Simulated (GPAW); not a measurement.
# AgCl (P2_1/m): the Cl K absorption edge

What does one-electron theory with a core hole give for the Cl K edge of AgCl (P2_1/m)?

Program: GPAW 26.7.0. Level of theory: X-ray absorption from dipole matrix elements to empty bands, plane-wave PAW LDA. Results are calculated unless marked as measured.

### 1. The starting structure

Symmetry: P2_1/m, No. 11, monoclinic system. Conventional cell: a = 3.927 Å, b = 4.003 Å, c = 5.599 Å, α = 90.00°, β = 95.63°, γ = 90.00°. Nearest to Ag lie 6 Cl at 2.77 to 2.90 Å. Cl has 6 Ag at 2.77 to 2.90 Å nearest. Farther neighbours and most contacts between anions are not listed.

As a file:

```
Ag Cl
1.0
     3.92688    0.00000    0.00000
     0.00000    4.00305    0.00000
    -0.54915    0.00000    5.57242
Ag Cl
2 2
Cartesian
  2.7749 3.0023 4.3572
  0.6029 1.0008 1.2152
  0.7430 1.0008 4.1093
  2.6347 3.0023 1.4631
```

### 2. Ground state of the crystal

The ground state comes first: it tells whether the system has a gap, which decides how the excited electron is treated.

Contents of scf.py:

```python
import numpy as np
from ase import Atoms
from ase.parallel import parprint, paropen
from gpaw import GPAW, PW, FermiDirac, Mixer, MixerDif, setup_paths
from gpaw.test import gen
setup_paths.insert(0, '.')
gen('Cl', name='nch1s', xcname='LDA', corehole=(1, 0, 0), write_xml=True)
from gpaw.mpi import world
world.barrier()

atoms = Atoms('Ag2Cl2',
    cell=[[3.926879, 0, 0],
     [0, 4.003047, 0],
     [-0.549155, 0, 5.572425]],
    scaled_positions=[[0.815981, 0.75, 0.781919],
     [0.184019, 0.25, 0.218081],
     [0.292342, 0.25, 0.737436],
     [0.707658, 0.75, 0.262564]],
    pbc=True)
atoms.calc = calc = GPAW(legacy_gpaw=True, mode=PW(430, force_complex_dtype=True), xc='LDA', setups={2: 'nch1s'},
    kpts={'size': (6, 6, 5), 'gamma': True}, occupations=FermiDirac(0.05),
    charge=0, mixer=Mixer(0.1, 5, 50), maxiter=150,
    convergence={'density': 0.0001, 'eigenstates': 1e-6}, txt='scf.txt')
energy = atoms.get_potential_energy() + calc.get_reference_energy()
ef = calc.get_fermi_level()
out = dict(energy=energy, fermi=ef, forces=atoms.get_forces().tolist())
parprint(f'all-electron energy {energy:.4f} eV, Fermi level {ef:.4f} eV')
ev = np.array([[calc.get_eigenvalues(k, s) for k in range(len(calc.get_ibz_k_points()))] for s in range(calc.get_number_of_spins())])
out['homo'], out['lumo'], out['counts'] = ev[ev < ef].max(), ev[ev > ef].min(), sorted(set((ev < ef).sum((0, 2)).tolist()))
out['filled'] = (ev[:, 0] < ef).sum(1).tolist()
import json
with paropen('out.json', 'w') as f:
    json.dump(out, f)
```

Started as:

```bash
$ OMP_NUM_THREADS=1 mpirun -n 4 gpaw python scf.py
```

Numbers of over 12 decimals in the logs are rounded to 6 here.

The program printed:

```text
Input parameters:
  convergence: {density: 0.0001,
                eigenstates: 1e-06}
  kpts: {gamma: True,
         size: (6, 6, 5)}
  maxiter: 150
  mixer: {backend: pulay,
          beta: 0.1,
          method: separate,
          nmaxold: 5,
          weight: 50}
  mode: {ecut: 430.0,
         force_complex_dtype: True,
         name: pw}
  occupations: {fixmagmom: False,
                name: fermi-dirac,
                width: 0.05}
  setups: {2: nch1s}

Initialize ...

[... PAW data sets ...]

Reference energy: -313967.323777  # eV

Spin-paired calculation

[... convergence settings ...]
Symmetries present (total): 1
  [... symmetry matrices ...]

180 k-points: 6 x 6 x 5 Monkhorst-Pack grid + [1/12,1/12,0.000000]
92 k-points in the irreducible part of the Brillouin zone
       k-points in crystal coordinates                weights
   0:     0.00000000    0.00000000    0.00000000          1/180
   1:     0.00000000    0.00000000    0.20000000          2/180
   2:     0.00000000    0.00000000    0.40000000          2/180
   3:     0.00000000    0.16666667   -0.40000000          2/180
   4:     0.00000000    0.16666667   -0.20000000          2/180
   5:     0.00000000    0.16666667    0.00000000          2/180
   6:     0.00000000    0.16666667    0.20000000          2/180
   7:     0.00000000    0.16666667    0.40000000          2/180
   8:     0.00000000    0.33333333   -0.40000000          2/180
   9:     0.00000000    0.33333333   -0.20000000          2/180
          ...
  91:     0.50000000    0.50000000    0.40000000          2/180

Wave functions: Plane wave expansion
  Cutoff energy: 430.000 eV
  Number of coefficients (min, max): 1745, 1787
  Pulay-stress correction: 0.000000 eV/Ang^3 (de/decut=0.000000)
  Using FFTW library
  Wavefunction extrapolation:
    Improved wavefunction reuse through dual PAW basis

Occupation numbers: Fermi-Dirac:
  width: 0.0500  # eV

Eigensolver
   Davidson(niter=2)

Densities:
  Coarse grid: 20*20*27 grid
  Fine grid: 40*40*54 grid
  Total Charge: 0.000000

Density mixing:
  Method: separate
  Backend: pulay
  Linear mixing parameter: 0.1
  old densities: 5
  Width of damping distribution: 1.1
  Damping of long wavelength oscillations: 50

[... Hamiltonian set-up ...]
Number of atoms: 4
Number of atomic orbitals: 32
Number of bands in calculation: 32
Number of valence electrons: 48
Bands to converge: occupied

... initialized

Initializing position-dependent things.

Density initialized from atomic densities
Creating initial wave functions:
  32 bands from LCAO basis set

              Ag
        Cl

             Cl
       Ag

Atomic positions and initial magnetic moments

Positions:
   0 Ag     2.774864    3.002285    4.357185    ( 0.0000,  0.0000,  0.0000)
   1 Ag     0.602860    1.000762    1.215240    ( 0.0000,  0.0000,  0.0000)
   2 Cl     0.743025    1.000762    4.109307    ( 0.0000,  0.0000,  0.0000)
   3 Cl     2.634699    3.002285    1.463118    ( 0.0000,  0.0000,  0.0000)

Unit cell:
           periodic     x           y           z      points  spacing
  1. axis:    yes    3.926879    0.000000    0.000000    20     0.1954
  2. axis:    yes    0.000000    4.003047    0.000000    20     0.2002
  3. axis:    yes   -0.549155    0.000000    5.572425    27     0.2064

  Lengths:   3.926879   4.003047   5.599419
  Angles:   90.000000  95.628249  90.000000

Effective grid spacing dv^(1/3) = 0.2009

iter:   1   -13.731610
iter:   2   -13.614948   -1.84  -1.58
iter:   3   -13.438397   -2.13  -1.65
iter:   4   -13.438349   -3.82  -1.88
iter:   5   -13.449445c  -3.06  -1.88
iter:   6   -13.433492c  -3.50  -2.03
iter:   7   -13.420113   -3.43  -2.60
iter:   8   -13.418962c  -4.21  -3.05
iter:   9   -13.418928c  -5.37  -3.32
iter:  10   -13.418806c  -5.14  -3.56
iter:  11   -13.418807c  -6.57c -4.38c

Converged after 11 iterations.

Dipole moment: (0.000000, 0.000000, -0.000000) |e|*Ang

Energy contributions relative to reference atoms: (reference = -313967.323777)

Kinetic:         +6.242415
Potential:       -7.612187
External:        +0.000000
XC:             -12.102544
Entropy (-ST):   -0.000086
Local:           +0.053552
SIC:             +0.000000
--------------------------
Free energy:    -13.418850
Extrapolated:   -13.418807

Showing only first 2 kpts
 Kpt  Band  Eigenvalues  Occupancy
  0    22      1.69912    2.00000
  0    23      1.91433    2.00000
  0    24      3.87090    0.02187
  0    25      5.69676    0.00000

  1    22      1.78051    2.00000
  1    23      2.08264    2.00000
  1    24      4.54875    0.00000
  1    25      6.00880    0.00000

Fermi level: 3.64564

Gap: 0.549 eV
Transition (v -> c):
  (s=0, k=78, n=23, [0.50, 0.00, 0.40]) -> (s=0, k=0, n=24, [0.00, 0.00, 0.00])
Direct/indirect transitions are different
Direct gap: 1.957 eV
Transition at: (s=0, k=0, n=23, [0.00, 0.00, 0.00])

Forces in eV/Ang:
  0 Ag   -0.02371    0.00000   -0.01621
  1 Ag    0.02371   -0.00000    0.01621
  2 Cl   -0.10547   -0.00000    0.09446
  3 Cl    0.10547    0.00000   -0.09446
Scalar-relativistic atomic LDA calculation for Cl (Chlorine, Z=17)
Core hole in 1s state (1s occupation: 2.0)
450 radial gridpoints.
|------------------------------------------------|
|------------------------------------------------|
[... the atom generator's iteration count ...]

Energy contributions:
-------------------------
Kinetic:     +461.711596
XC:           -26.712365
Potential:   -895.068763
-------------------------
Total:       -460.069532

state      eigenvalue         ekin         rmax
-----------------------------------------------
1s^2.0 :  -100.742161   137.761138        0.060
2s^2.0 :    -9.249220    21.499282        0.363
2p^6.0 :    -7.042117    20.643037        0.301
3s^2.0 :    -0.760282     3.449200        1.278
3p^5.0 :    -0.319739     2.486826        1.424
-----------------------------------------------
(units: Bohr and Hartree)

Generating PAW setup
Kinetic energy of the core from tauc = 443.785911
Cutoffs:
rc(s)=1.500
rc(p)=1.500
rc(d)=1.500
rc(vbar)=1.350
rc(comp)=1.500
rc(nct)=1.500

Kinetic energy of the core states: 442.379064
Charge: 0.0
Core electrons: 10.0
Valence electrons: 7.0
Pseudo-core charge: 0.174518
Shape function alpha=4.444
Pseudo-electron charge 7.502891
state    eigenvalue         norm
--------------------------------
3s(2) :    -0.760282     1.143215
*s    :     0.239718
3p(5) :    -0.319739     1.008389
*p    :     0.680261
*d    :     0.000000
--------------------------------

Diagonalizing with gridspacing h=0.050

state   all-electron     PAW
-------------------------------
3s:      -0.760282    -0.760987
3p:      -0.319739    -0.320416
*d:                    0.046341
*f:                    0.076040
-------------------------------
all-electron energy -313980.7426 eV, Fermi level 3.6456 eV
```

Run time: 16 s. Hardware: 4 MPI ranks of Intel Xeon Platinum 8375C at 2.90GHz (Ice Lake), shared host; peak memory 0.22 GiB.

The mesh shows a gap of 0.55 eV, so the hole is first treated in a charged cell, without the excited electron.

### 3. Spectrum without a core hole, Cl atom 3

Without a hole the spectrum is the empty density of states of the right symmetry on the absorber, weighted by matrix elements. It needs only the small cell and serves as the baseline. The data set with a hole of occupation 0 only carries the core orbital.

The absorber has 3 Ag at 2.77 Å, 2 Ag at 2.86 Å and 1 Ag at 2.90 Å (distorted octahedral, site symmetry m).

Contents of xas.py:

```python
import numpy as np
from ase import Atoms
from ase.parallel import parprint, paropen
from gpaw import GPAW, PW, FermiDirac, Mixer, MixerDif, setup_paths
from gpaw.test import gen
setup_paths.insert(0, '.')
gen('Cl', name='nch1s', xcname='LDA', corehole=(1, 0, 0), write_xml=True)
from gpaw.mpi import world
world.barrier()

atoms = Atoms('Ag2Cl2',
    cell=[[3.926879, 0, 0],
     [0, 4.003047, 0],
     [-0.549155, 0, 5.572425]],
    scaled_positions=[[0.815981, 0.75, 0.781919],
     [0.184019, 0.25, 0.218081],
     [0.292342, 0.25, 0.737436],
     [0.707658, 0.75, 0.262564]],
    pbc=True)
atoms.calc = calc = GPAW(legacy_gpaw=True, mode=PW(430, force_complex_dtype=True), xc='LDA', setups={2: 'nch1s'},
    kpts={'size': (6, 6, 5), 'gamma': True}, occupations=FermiDirac(0.02),
    charge=0, mixer=Mixer(0.1, 5, 50), maxiter=150,
    convergence={'density': 0.0001, 'eigenstates': 1e-6}, txt='scf.txt')
energy = atoms.get_potential_energy() + calc.get_reference_energy()
ef = calc.get_fermi_level()
out = dict(energy=energy, fermi=ef, forces=atoms.get_forces().tolist())
parprint(f'all-electron energy {energy:.4f} eV, Fermi level {ef:.4f} eV')
ev = np.array([[calc.get_eigenvalues(k, s) for k in range(len(calc.get_ibz_k_points()))] for s in range(calc.get_number_of_spins())])
out['homo'], out['lumo'], out['counts'] = ev[ev < ef].max(), ev[ev > ef].min(), sorted(set((ev < ef).sum((0, 2)).tolist()))
out['filled'] = (ev[:, 0] < ef).sum(1).tolist()

from ase.units import Ha
from gpaw.xas import dipole_matrix_elements
nb = int(calc.get_number_of_electrons() / 2) + 55
top, nb = nb, nb + 8 + nb // 12
nscf = calc.fixed_density(kpts={'size': (6, 6, 4), 'gamma': True}, nbands=nb,
    convergence={'bands': top, 'eigenstates': 5e-3}, maxiter=60, txt='nscf.txt')
cell = atoms.cell.array
ops = [cell.T @ U.T @ np.linalg.inv(cell.T) for U in nscf.wfs.kd.symmetry.op_scc]
filled = [24]  # bands filled in the ground state, by spin
E = np.arange(-25, 34, 0.1)
fwhm = np.interp(E, [4, 25], [0.9, 3.5])
Y, X, zero, highest = 0, 0, 1e9, 1e9
for spin in range(nscf.get_number_of_spins()):
    wfs = nscf.wfs
    mine = wfs.bd.get_slice()  # this rank's bands
    A = dipole_matrix_elements(wfs.setups[2])
    eps = np.zeros((wfs.kd.nibzkpts, nb))
    d = np.zeros((3, A.shape[1], wfs.kd.nibzkpts, nb), complex)
    for kpt in wfs.kpt_u:
        if kpt.s == spin and 2 in kpt.P_ani:
            eps[kpt.k, mine] = kpt.eps_n * Ha
            d[:, :, kpt.k, mine] = (kpt.weight * wfs.nspins / 2) ** 0.5 * np.inner(A, kpt.P_ani[2])
    world.sum(eps)
    world.sum(d)
    T = np.einsum('amkn,bmkn->abkn', d, d.conj()).real
    T = sum(np.einsum('ai,ijkn,bj->abkn', R, T, R) for R in ops) / len(ops)
    empty = np.ones_like(eps, bool) & (np.arange(nb) >= filled[spin])
    zero, highest = min(zero, eps[empty].min()), min(highest, eps[:, top - 1].min())
    lines = [(eps, T, empty)] if spin == 0 else lines + [(eps, T, empty)]
for eps, T, empty in lines:
    f = np.einsum('aakn->akn', T).reshape(3, -1)
    x = eps.ravel() - zero
    w = np.interp(x, E, fwhm) / 2.35482
    g = np.exp(-0.5 * ((E[:, None] - x) / w) ** 2) / (w * (2 * np.pi) ** 0.5)
    Y = Y + (f * empty.ravel()) @ g.T
    X = X + (f * ~empty.ravel()) @ g.T
out.update(E=E.round(2).tolist(), xas=Y.tolist(), xes=X.tolist(), zero=zero, valid=highest - zero, nk=len(eps), nb=nb)
for i in range(0, len(E), 10):
    parprint(f'{E[i]:7.2f}', *(f'{v:10.3e}' for v in Y[:, i]))
import json
with paropen('out.json', 'w') as f:
    json.dump(out, f)
```

Started as:

```bash
$ OMP_NUM_THREADS=1 mpirun -n 4 gpaw python xas.py
```

The program printed:

```text
Input parameters:
  convergence: {density: 0.0001,
                eigenstates: 1e-06}
  kpts: {gamma: True,
         size: (6, 6, 5)}
  maxiter: 150
  mixer: {backend: pulay,
          beta: 0.1,
          method: separate,
          nmaxold: 5,
          weight: 50}
  mode: {ecut: 430.0,
         force_complex_dtype: True,
         name: pw}
  occupations: {fixmagmom: False,
                name: fermi-dirac,
[...]
*p    :     0.680261
*d    :     0.000000
--------------------------------

Diagonalizing with gridspacing h=0.050

state   all-electron     PAW
-------------------------------
3s:      -0.760282    -0.760987
3p:      -0.319739    -0.320416
*d:                    0.046341
*f:                    0.076040
-------------------------------
all-electron energy -313980.7426 eV, Fermi level 3.6070 eV
[...]
32.00  1.842e-06  2.040e-06  1.979e-06
  33.00  1.824e-06  1.893e-06  1.967e-06
[key lines of the parts left out:]
Converged after 11 iterations.
Dipole moment: (0.000000, 0.000000, -0.000000) |e|*Ang
Free energy:    -13.418837
Fermi level: 3.60705
```

Run time: 35 s. Hardware: 4 MPI ranks; peak memory 0.35 GiB.

The Cl K spectrum, Cl atom 3, no core hole (energy from the lowest empty level; intensity scaled to a mean of 1 over the first 20 eV; polarised curves are means over the symmetry-equivalent atoms):

| E (eV) | isotropic | ε ∥ x | ε ∥ y | ε ∥ z |
| --- | --- | --- | --- | --- |
| -2.0 | 0.00 | 0.00 | 0.00 | 0.00 |
| -1.4 | 0.00 | 0.00 | 0.00 | 0.00 |
| -0.8 | 0.00 | 0.00 | 0.00 | 0.00 |
| -0.2 | 0.00 | 0.00 | 0.00 | 0.00 |
| 0.4 | 0.04 | 0.04 | 0.04 | 0.04 |
| 1.0 | 0.17 | 0.15 | 0.14 | 0.21 |
| 1.6 | 0.38 | 0.39 | 0.33 | 0.41 |
| 2.2 | 0.94 | 1.04 | 0.86 | 0.93 |
| 2.8 | 1.86 | 2.10 | 1.64 | 1.85 |
| 3.4 | 1.87 | 1.91 | 1.91 | 1.79 |
| 4.0 | 1.24 | 1.18 | 1.50 | 1.03 |
| 4.6 | 0.65 | 0.55 | 0.77 | 0.64 |
| 5.2 | 0.99 | 0.88 | 1.08 | 1.01 |
| 5.8 | 1.36 | 1.35 | 1.36 | 1.36 |
| 6.4 | 1.76 | 1.74 | 1.77 | 1.79 |
| 7.0 | 2.28 | 2.29 | 2.41 | 2.14 |
| 7.6 | 2.31 | 2.45 | 2.49 | 1.98 |
| 8.2 | 1.74 | 1.82 | 1.74 | 1.66 |
| 8.8 | 1.19 | 1.08 | 1.09 | 1.40 |
| 9.4 | 0.86 | 0.77 | 0.80 | 1.02 |
| 10.0 | 0.69 | 0.69 | 0.66 | 0.73 |
| 10.6 | 0.64 | 0.67 | 0.59 | 0.65 |
| 11.2 | 0.59 | 0.62 | 0.51 | 0.64 |
| 11.8 | 0.51 | 0.52 | 0.43 | 0.58 |
| 12.4 | 0.44 | 0.44 | 0.39 | 0.49 |
| 13.0 | 0.43 | 0.44 | 0.40 | 0.45 |
| 13.6 | 0.48 | 0.51 | 0.47 | 0.47 |
| 14.2 | 0.58 | 0.61 | 0.57 | 0.54 |
| 14.8 | 0.71 | 0.73 | 0.73 | 0.65 |
| 15.4 | 0.85 | 0.87 | 0.90 | 0.79 |
| 16.0 | 0.99 | 0.99 | 1.06 | 0.93 |
| 16.6 | 1.11 | 1.09 | 1.18 | 1.06 |
| 17.2 | 1.17 | 1.15 | 1.22 | 1.15 |
| 17.8 | 1.16 | 1.14 | 1.17 | 1.17 |
| 18.4 | 1.10 | 1.08 | 1.08 | 1.13 |
| 19.0 | 1.02 | 1.00 | 1.02 | 1.05 |
| 19.6 | 0.98 | 0.95 | 1.00 | 1.01 |
| 20.2 | 0.99 | 0.93 | 1.02 | 1.01 |
| 20.8 | 1.01 | 0.95 | 1.04 | 1.03 |
| 21.4 | 1.01 | 0.97 | 1.02 | 1.05 |
| 22.0 | 1.00 | 0.99 | 0.97 | 1.05 |
| 22.6 | 0.98 | 1.00 | 0.92 | 1.03 |
| 23.2 | 0.97 | 1.00 | 0.88 | 1.01 |
| 23.8 | 0.97 | 1.00 | 0.89 | 1.01 |
| 24.4 | 1.00 | 1.03 | 0.94 | 1.03 |
| 25.0 | 1.06 | 1.09 | 1.02 | 1.08 |
| 25.6 | 1.16 | 1.19 | 1.13 | 1.15 |
| 26.2 | 1.27 | 1.31 | 1.25 | 1.24 |
| 26.8 | 1.36 | 1.41 | 1.35 | 1.31 |
| 27.4 | 1.40 | 1.46 | 1.42 | 1.34 |
| 28.0 | 1.39 | 1.44 | 1.43 | 1.31 |
| 28.6 | 1.33 | 1.37 | 1.39 | 1.24 |
| 29.2 | 1.25 | 1.26 | 1.33 | 1.16 |
| 29.8 | 1.16 | 1.15 | 1.26 | 1.08 |
| 30.4 | 1.09 | 1.06 | 1.18 | 1.03 |
| 31.0 | 1.03 | 0.99 | 1.11 | 1.00 |
| 31.6 | 0.99 | 0.93 | 1.05 | 0.98 |

Main maxima below 24 eV (height): 3.1 eV (1.97), 7.3 eV (2.39) and 17.4 eV (1.18). A K edge sees empty p states on the absorber.

The same matrix elements for filled bands give the Cl K emission of Cl atom 3 (ground-state approximation; energy from the lowest empty level, largest value 1):

| E (eV) | emission |
| --- | --- |
| -24.00 | 0.00 |
| -23.25 | 0.00 |
| -22.50 | 0.00 |
| -21.75 | 0.00 |
| -21.00 | 0.00 |
| -20.25 | 0.00 |
| -19.50 | 0.00 |
| -18.75 | 0.00 |
| -18.00 | 0.00 |
| -17.25 | 0.00 |
| -16.50 | 0.00 |
| -15.75 | 0.00 |
| -15.00 | 0.00 |
| -14.25 | 0.00 |
| -13.50 | 0.00 |
| -12.75 | 0.00 |
| -12.00 | 0.00 |
| -11.25 | 0.00 |
| -10.50 | 0.00 |
| -9.75 | 0.00 |
| -9.00 | 0.00 |
| -8.25 | 0.00 |
| -7.50 | 0.00 |
| -6.75 | 0.00 |
| -6.00 | 0.04 |
| -5.25 | 0.45 |
| -4.50 | 0.97 |
| -3.75 | 0.68 |
| -3.00 | 0.23 |
| -2.25 | 0.38 |
| -1.50 | 0.54 |
| -0.75 | 0.37 |
| 0.00 | 0.03 |
| 0.75 | 0.00 |
| 1.50 | 0.00 |
| 2.25 | 0.00 |
| 3.00 | 0.00 |

Emission maxima: -4.4 eV (1.00) and -1.4 eV (0.55).

### 4. Reference energy of the supercell

The photon energy needs a difference of total energies, so the cell and mesh of the coming hole run are first run without a hole.

scf.py: that of step 2 with these lines changed.

```diff
@@ -10,13 +10,17 @@
 
-atoms = Atoms('Ag2Cl2',
-    cell=[[3.926879, 0, 0],
-     [0, 4.003047, 0],
-     [-0.549155, 0, 5.572425]],
-    scaled_positions=[[0.815981, 0.75, 0.781919],
-     [0.184019, 0.25, 0.218081],
-     [0.292342, 0.25, 0.737436],
-     [0.707658, 0.75, 0.262564]],
+atoms = Atoms('Ag4Cl4',
+    cell=[[-3.926879, 4.003047, 0],
+     [-3.926879, -4.003047, 0],
+     [3.377724, 0, 5.572425]],
+    scaled_positions=[[0.357969, 0.607969, 0.781919],
+     [0.857969, 0.107969, 0.781919],
+     [0.142031, 0.892031, 0.218081],
+     [0.642031, 0.392031, 0.218081],
+     [0.347547, 0.097547, 0.737436],
+     [0.847547, 0.597547, 0.737436],
+     [0.152453, 0.402453, 0.262564],
+     [0.652453, 0.902453, 0.262564]],
     pbc=True)
-atoms.calc = calc = GPAW(legacy_gpaw=True, mode=PW(430, force_complex_dtype=True), xc='LDA', setups={2: 'nch1s'},
-    kpts={'size': (6, 6, 5), 'gamma': True}, occupations=FermiDirac(0.05),
+atoms.calc = calc = GPAW(legacy_gpaw=True, mode=PW(430, force_complex_dtype=True), xc='LDA', setups={4: 'nch1s'},
+    kpts={'size': (4, 4, 3), 'gamma': True}, occupations=FermiDirac(0.02),
     charge=0, mixer=Mixer(0.1, 5, 50), maxiter=150,
```

Started as:

```bash
$ OMP_NUM_THREADS=1 mpirun -n 4 gpaw python scf.py
```

The program printed:

```text
Input parameters:
  convergence: {density: 0.0001,
                eigenstates: 1e-06}
  kpts: {gamma: True,
         size: (4, 4, 3)}
  maxiter: 150
  mixer: {backend: pulay,
          beta: 0.1,
          method: separate,
          nmaxold: 5,
          weight: 50}
  mode: {ecut: 430.0,
         force_complex_dtype: True,
         name: pw}
  occupations: {fixmagmom: False,
                name: fermi-dirac,
[...]
3s(2) :    -0.760282     1.143215
*s    :     0.239718
3p(5) :    -0.319739     1.008389
*p    :     0.680261
*d    :     0.000000
--------------------------------

Diagonalizing with gridspacing h=0.050

state   all-electron     PAW
-------------------------------
3s:      -0.760282    -0.760987
3p:      -0.319739    -0.320416
*d:                    0.046341
*f:                    0.076040
-------------------------------
all-electron energy -627961.4849 eV, Fermi level 3.6021 eV
[key lines of the parts left out:]
Converged after 13 iterations.
Dipole moment: (-0.000000, 0.000000, -0.000000) |e|*Ang
Free energy:    -26.837302
Fermi level: 3.60214
```

The job ended after 25 s (4 MPI ranks; peak memory 0.25 GiB; 1.7 min of CPU time).

Reference energy: -627961.485 eV with the cores included.

(Continued in part 2 of 3.)

[Banner, clock and machine lines of the logs are left out without a mark of their own.]

[Logs are printed without paths, hosts, clocks, repeated set-up lines and the standing remarks that a program may print on its own settings, such as how far it seeks lower states.]

[Hosts, paths, dates, database ids (printed as entryN), source tags and the programs' standing remarks are cut or masked in the printed files.]

[Lists of maxima count a maximum above −3 eV only where it reaches 4 % of the highest in the window and stands out from its surroundings by 2 % of it (1.5 % where it reaches 55 %); shoulders and weaker maxima are passed over, and of the rest the first, up to two pre-edge ones and the few strongest are named.]
